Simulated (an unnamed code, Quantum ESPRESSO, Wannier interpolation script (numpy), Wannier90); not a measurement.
# CrSe2: intrinsic Hall effects, part 2 of 4

Wanted: a Wannier model of CrSe2 with spin–orbit coupling, checked against the run, and its Hall response.

Quantum ESPRESSO and Wannier90; PBE, plane waves, spinors with spin–orbit coupling; Wannier interpolation.

So far. Step 2 (SCF on spinors): The run ends ferromagnetic, in the typed pattern.

### Step 7. Check of the interpolation

Level of this step: PBE plane-wave DFT on spinors with spin-orbit coupling, PseudoDojo norm-conserving fully relativistic potentials; Wannier interpolation (Wannier90).

Before any sum the model is held against the path.

w.win

```
(the same file with)
geninterp = true
```

On the command line:

```sh
$ OMP_NUM_THREADS=1 postw90.x w > geninterp.out
```

What it wrote:

```text
[excerpt: banners, tables of k-points and intermediate centres left out]
                                    SYSTEM
                                    ------
                              Lattice Vectors (Ang)
                    a_1     3.528066   0.000000   0.000000
                    a_2    -1.764033   3.055395   0.000000
                    a_3     0.000000   0.000000   5.773027
                   Unit Cell Volume:      62.23111  (Ang^3)
                        Reciprocal-Space Vectors (Ang^-1)
                    b_1     1.780915   1.028212  -0.000000
                    b_2     0.000000   2.056424   0.000000
                    b_3     0.000000  -0.000000   1.088369
 *----------------------------------------------------------------------------*
 |   Site       Fractional Coordinate          Cartesian Coordinate (Ang)     |
 +----------------------------------------------------------------------------+
 | cr   1   0.00000   0.00000   0.00000   |    0.00000   0.00000   0.00000    |
 | se   1   0.66667   0.33333   0.75285   |    1.76403   1.01846   4.34623    |
 | se   2   0.33333   0.66667   0.24715   |   -0.00000   2.03693   1.42680    |
 *----------------------------------------------------------------------------*
 *-------------------------------- POSTW90 -----------------------------------*
 |  Number of Wannier Functions               :                28             |
 |  Number of electrons per state             :                 1             |
 |  Scissor shift applied to conduction bands :             0.000             |
 |  Number of valence bands                   :       not defined             |
 |  Fermi energy (eV)                         :             0.000             |
 |  Output verbosity (1=low, 5=high)          :                 1             |
[... cut ...]
 *----------------------------------------------------------------------------*
 *----------------------------------------------------------------------------*
 *------------------------Generic Band Interpolation--------------------------*
 |  Compute Properties at given k-points      :                 T             |
 |  Calculate band gradients                  :                 F             |
 |  Write data into a single file             :                 T             |
 *----------------------------------------------------------------------------*
 *---------------------------------- K-MESH ----------------------------------*
 +----------------------------------------------------------------------------+
 |                    Distance to Nearest-Neighbour Shells                    |
 |                    ------------------------------------                    |
 |          Shell             Distance (Ang^-1)          Multiplicity         |
 |          -----             -----------------          ------------         |
 +----------------------------------------------------------------------------+
 | The b-vectors are chosen automatically                                     |
 | The following shells are used:                       1,  2                 |
 +----------------------------------------------------------------------------+
 |                        Shell   # Nearest-Neighbours                        |
 |                        -----   --------------------                        |
 |                          1               2                                 |
 |                          2               6                                 |
 +----------------------------------------------------------------------------+
 | Completeness relation is fully satisfied [Eq. (B1), PRB 56, 12847 (1997)]  |
 +----------------------------------------------------------------------------+
 |                  b_k Vectors (Ang^-1) and Weights (Ang^2)                  |
 |                  ----------------------------------------                  |
 |            No.         b_k(x)      b_k(y)      b_k(z)        w_b           |
 |            ---        --------------------------------     --------        |
 +----------------------------------------------------------------------------+
 |                           b_k Directions (Ang^-1)                          |
 |                           -----------------------                          |
 |            No.           x           y           z                         |
 |            ---        --------------------------------                     |
 +----------------------------------------------------------------------------+
 Reading restart information from file w.chk :
 written on   at 20:15:01 ... done
 *---------------------------------------------------------------------------*
 |                      Generic Band Interpolation routines                  |
 *---------------------------------------------------------------------------*
 |                                All done.                                  |
 *---------------------------------------------------------------------------*
 *===========================================================================*
 *===========================================================================*
 All done: postw90 exiting
```

Wannier model against the run's bands. Electronic bands along the path, in eV, zero at the Fermi level; # counts the bands kept:

| point | #10 | #11 | #12 | #13 | #14 | #15 | #16 | #17 |
| --- | --- | --- | --- | --- | --- | --- | --- | --- |
| Γ | 0.31 | 0.42 | 0.74 | 0.91 | 0.97 | 1.01 | 1.48 | 1.48 |
| halfway | -1.15 | -0.77 | -0.41 | -0.31 | 0.04 | 0.25 | 1.39 | 2.28 |
| M | -1.90 | -1.48 | -1.34 | -0.95 | -0.69 | -0.36 | 1.16 | 2.03 |
| halfway | -2.19 | -2.06 | -1.96 | -0.74 | -0.48 | -0.02 | 1.81 | 1.91 |
| K | -2.29 | -2.24 | -2.18 | -0.88 | -0.09 | -0.03 | 1.49 | 1.51 |
| halfway | -1.45 | -1.00 | -0.87 | -0.40 | -0.22 | 0.76 | 1.71 | 1.86 |
| Γ | 0.31 | 0.42 | 0.74 | 0.91 | 0.97 | 1.01 | 1.48 | 1.48 |
| halfway | -0.64 | 0.10 | 0.42 | 0.54 | 0.62 | 0.85 | 1.47 | 1.48 |
| A | -1.18 | -0.12 | 0.20 | 0.42 | 0.52 | 0.75 | 1.47 | 1.47 |
| halfway | -1.17 | -1.01 | -0.79 | -0.65 | 0.33 | 0.41 | 1.40 | 1.64 |
| L | -1.19 | -1.12 | -0.83 | -0.78 | -0.69 | -0.42 | 1.01 | 2.25 |

The same for DFT:

```
point    #10    #11    #12    #13    #14    #15   #16   #17
    Γ   0.31   0.42   0.74   0.91   0.97   1.01  1.48  1.48
    M  -1.91  -1.48  -1.36  -0.97  -0.69  -0.36  1.16  2.09
    K  -2.24  -2.22  -2.12  -0.88  -0.08  -0.02  1.47  1.49
    Γ   0.31   0.42   0.74   0.91   0.97   1.01  1.48  1.48
    A  -1.17  -0.12   0.19   0.42   0.52   0.74  1.47  1.47
    L  -1.16  -1.10  -0.83  -0.77  -0.69  -0.42  1.03  2.26
```

This step gave:

| Item | Value |
| --- | --- |
| miss along the path near the Fermi energy, r.m.s. | 0.0153 eV |
| miss along the path near the Fermi energy, largest | 0.0997 eV |

### Step 8. Hall conductivity by postw90

postw90 sums the same curvature point by point at zero temperature, here on a coarse mesh as a check of size and sign.

w.win

```
(the same file with)
berry = true
berry_task = ahc
berry_kmesh = 25 25 15
berry_curv_adpt_kmesh = 5
berry_curv_adpt_kmesh_thresh = 200
fermi_energy_min = 9.0946
fermi_energy_max = 11.0946
fermi_energy_step = 0.1
```

On the command line:

```sh
$ OMP_NUM_THREADS=1 mpirun -n 4 postw90.x w > ahc.out
```

What it wrote:

```text
[excerpt: banners, tables of k-points and intermediate centres left out]
                                    SYSTEM
                                    ------
                              Lattice Vectors (Ang)
                    a_1     3.528066   0.000000   0.000000
                    a_2    -1.764033   3.055395   0.000000
                    a_3     0.000000   0.000000   5.773027
                   Unit Cell Volume:      62.23111  (Ang^3)
                        Reciprocal-Space Vectors (Ang^-1)
                    b_1     1.780915   1.028212  -0.000000
                    b_2     0.000000   2.056424   0.000000
                    b_3     0.000000  -0.000000   1.088369
 *----------------------------------------------------------------------------*
 |   Site       Fractional Coordinate          Cartesian Coordinate (Ang)     |
 +----------------------------------------------------------------------------+
 | cr   1   0.00000   0.00000   0.00000   |    0.00000   0.00000   0.00000    |
 | se   1   0.66667   0.33333   0.75285   |    1.76403   1.01846   4.34623    |
 | se   2   0.33333   0.66667   0.24715   |   -0.00000   2.03693   1.42680    |
 *----------------------------------------------------------------------------*
 *-------------------------------- POSTW90 -----------------------------------*
 |  Number of Wannier Functions               :                28             |
 |  Number of electrons per state             :                 1             |
 |  Scissor shift applied to conduction bands :             0.000             |
 |  Number of valence bands                   :       not defined             |
 |  Fermi energy     :      21 steps from    9.095 to   11.095 eV             |
 |  Output verbosity (1=low, 5=high)          :                 1             |
[... cut ...]
 ==========    19.3726     7.5672   347.0742
 Fermi energy (ev):   10.0946
  Points triggering refinement:   12( 0.13%)
 AHC (S/cm)       x          y          z
 ==========    -2.5858    -7.2391   237.3646
 Fermi energy (ev):   10.1946
  Points triggering refinement:   16( 0.17%)
 AHC (S/cm)       x          y          z
 ==========    -6.3341    -5.6506   192.0298
 Fermi energy (ev):   10.2946
  Points triggering refinement:    6( 0.06%)
 AHC (S/cm)       x          y          z
 ==========   -10.7497   -11.5400    73.4758
 Fermi energy (ev):   10.3946
  Points triggering refinement:   12( 0.13%)
 AHC (S/cm)       x          y          z
 ==========   -10.6257    -1.4708    -2.8496
 Fermi energy (ev):   10.4946
  Points triggering refinement:    8( 0.09%)
 AHC (S/cm)       x          y          z
 ==========   -14.5270     3.2923    11.8697
 Fermi energy (ev):   10.5946
  Points triggering refinement:   20( 0.21%)
 AHC (S/cm)       x          y          z
 ==========    -9.5546    -1.7808    25.7945
 Fermi energy (ev):   10.6946
  Points triggering refinement:    6( 0.06%)
 AHC (S/cm)       x          y          z
 ==========     1.9445    10.8817  -241.2631
 Fermi energy (ev):   10.7946
  Points triggering refinement:    8( 0.09%)
 AHC (S/cm)       x          y          z
 ==========    -1.7173    -0.7551  -358.9269
 Fermi energy (ev):   10.8946
  Points triggering refinement:   12( 0.13%)
 AHC (S/cm)       x          y          z
 ==========    -2.3026    -3.5714  -380.3538
 Fermi energy (ev):   10.9946
  Points triggering refinement:    4( 0.04%)
 AHC (S/cm)       x          y          z
 ==========   -10.1483    -8.9750  -224.0059
 Fermi energy (ev):   11.0946
  Points triggering refinement:    0( 0.00%)
 AHC (S/cm)       x          y          z
 ==========    -0.0004    -0.0002     0.9006
 *===========================================================================*
 *===========================================================================*
 All done: postw90 exiting
```

T = 0 K, mesh [25, 25, 15]. The anomalous Hall conductivity by shift of the Fermi energy, zero at the Fermi energy typed for the model:

| shift of the Fermi energy (eV) | yz (S/cm) | zx (S/cm) | xy (S/cm) |
| --- | --- | --- | --- |
| -1.000 | 37.2 | -16 | 1239 |
| -0.900 | 42.3 | -16.4 | 769 |
| -0.800 | 5 | 11.8 | 293 |
| -0.700 | 21.6 | 7.5 | 164 |
| -0.600 | 11.1 | 9.4 | 498 |
| -0.500 | -11 | 9 | 307 |
| -0.400 | 13.1 | 14 | 346 |
| -0.300 | -0.6 | 5.6 | 322 |
| -0.200 | 1.9 | 2.5 | 338 |
| -0.100 | 19.4 | 7.6 | 347 |
| 0.000 | -2.6 | -7.2 | 237 |
| 0.100 | -6.3 | -5.7 | 192 |
| 0.200 | -10.7 | -11.5 | 73.5 |
| 0.300 | -10.6 | -1.5 | -2.8 |
| 0.400 | -14.5 | 3.3 | 11.9 |
| 0.500 | -9.6 | -1.8 | 25.8 |
| 0.600 | 1.9 | 10.9 | -241 |
| 0.700 | -1.7 | -0.8 | -359 |
| 0.800 | -2.3 | -3.6 | -380 |
| 0.900 | -10.1 | -9 | -224 |
| 1.000 | 0 | 0 | 0.9 |

The scan is centred on the Fermi energy typed for the model. At zero temperature and on this coarse mesh it is a rough check: at zero shift it gives (-3, -7, 237) S/cm, and the dense sum at 300 K, made further on, gives (0, 0, 238).

### Step 9. Orbital magnetisation by postw90

The orbital magnetisation comes from the same model with one more set of matrix elements.

w.win

```
(the same file with)
berry = true
berry_task = morb
berry_kmesh = 30 30 18
fermi_energy = 10.0946
```

On the command line:

```sh
$ OMP_NUM_THREADS=1 mpirun -n 4 postw90.x w > morb.out
```

What it wrote:

```text
[excerpt: banners, tables of k-points and intermediate centres left out]
                                    SYSTEM
                                    ------
                              Lattice Vectors (Ang)
                    a_1     3.528066   0.000000   0.000000
                    a_2    -1.764033   3.055395   0.000000
                    a_3     0.000000   0.000000   5.773027
                   Unit Cell Volume:      62.23111  (Ang^3)
                        Reciprocal-Space Vectors (Ang^-1)
                    b_1     1.780915   1.028212  -0.000000
                    b_2     0.000000   2.056424   0.000000
                    b_3     0.000000  -0.000000   1.088369
 *----------------------------------------------------------------------------*
 |   Site       Fractional Coordinate          Cartesian Coordinate (Ang)     |
 +----------------------------------------------------------------------------+
 | cr   1   0.00000   0.00000   0.00000   |    0.00000   0.00000   0.00000    |
 | se   1   0.66667   0.33333   0.75285   |    1.76403   1.01846   4.34623    |
 | se   2   0.33333   0.66667   0.24715   |   -0.00000   2.03693   1.42680    |
 *----------------------------------------------------------------------------*
 *-------------------------------- POSTW90 -----------------------------------*
 |  Number of Wannier Functions               :                28             |
 |  Number of electrons per state             :                 1             |
 |  Scissor shift applied to conduction bands :             0.000             |
 |  Number of valence bands                   :       not defined             |
 |  Fermi energy (eV)                         :            10.095             |
 |  Output verbosity (1=low, 5=high)          :                 1             |
[... cut ...]
 |  Using global smearing parameters                                          |
 |  Grid size                                 :    30 x  30 x  18             |
 |  Adaptive refinement                       :              none             |
 *----------------------------------------------------------------------------*
 *---------------------------------- K-MESH ----------------------------------*
 +----------------------------------------------------------------------------+
 |                    Distance to Nearest-Neighbour Shells                    |
 |                    ------------------------------------                    |
 |          Shell             Distance (Ang^-1)          Multiplicity         |
 |          -----             -----------------          ------------         |
 +----------------------------------------------------------------------------+
 | The b-vectors are chosen automatically                                     |
 | The following shells are used:                       1,  2                 |
 +----------------------------------------------------------------------------+
 |                        Shell   # Nearest-Neighbours                        |
 |                        -----   --------------------                        |
 |                          1               2                                 |
 |                          2               6                                 |
 +----------------------------------------------------------------------------+
 | Completeness relation is fully satisfied [Eq. (B1), PRB 56, 12847 (1997)]  |
 +----------------------------------------------------------------------------+
 |                  b_k Vectors (Ang^-1) and Weights (Ang^2)                  |
 |                  ----------------------------------------                  |
 |            No.         b_k(x)      b_k(y)      b_k(z)        w_b           |
 |            ---        --------------------------------     --------        |
 +----------------------------------------------------------------------------+
 |                           b_k Directions (Ang^-1)                          |
 |                           -----------------------                          |
 |            No.           x           y           z                         |
 |            ---        --------------------------------                     |
 +----------------------------------------------------------------------------+
 Reading restart information from file w.chk :
 written on   at 20:15:01 ... done
 Reading overlaps from w.mmn in get_AA_R
 Reading overlaps from w.mmn in get_BB_R
 Reading uHu overlaps from w.uHu in get_CC_R
 Properties calculated in module  b e r r y
   * Orbital magnetization
 Interpolation grid: 30 30 18
 Fermi energy (ev) =   10.094600
 M_orb (bohr magn/cell)        x          y          z
 ======================     -0.0005230270     0.0003406581     0.0242385805
 *===========================================================================*
 *===========================================================================*
 All done: postw90 exiting
```

M_orb = (-0.0005, 0.0003, 0.0242) μB a cell, in postw90's sign (it counts the electron's negative charge, so orbital angular momentum parallel to the spin gives a negative number along the spin axis). The atom-centred orbital moment of the model is 0.025 μB; the modern theory also counts itinerant currents.

(Continued in part 3 of 4.)

[Logs and program files are shortened in this print: banners, set-up blocks, solver, clock and traceback lines can be left out without a mark of their own.]

[Logs are printed without paths, hosts, clocks, repeated set-up lines and the standing remarks that a program may print on its own settings, such as how far it seeks lower states.]

[Hosts, paths, dates, database ids (printed as entryN), source tags and the programs' standing remarks are cut or masked in the printed files.]

[Where a cell is said to come from a database of computed structures, the database is the Materials Project.]

[Lattice constants of own cells that a recipe calls measured were typed without a cited source.]

[This study's Quantum ESPRESSO runs used version 7.5.]
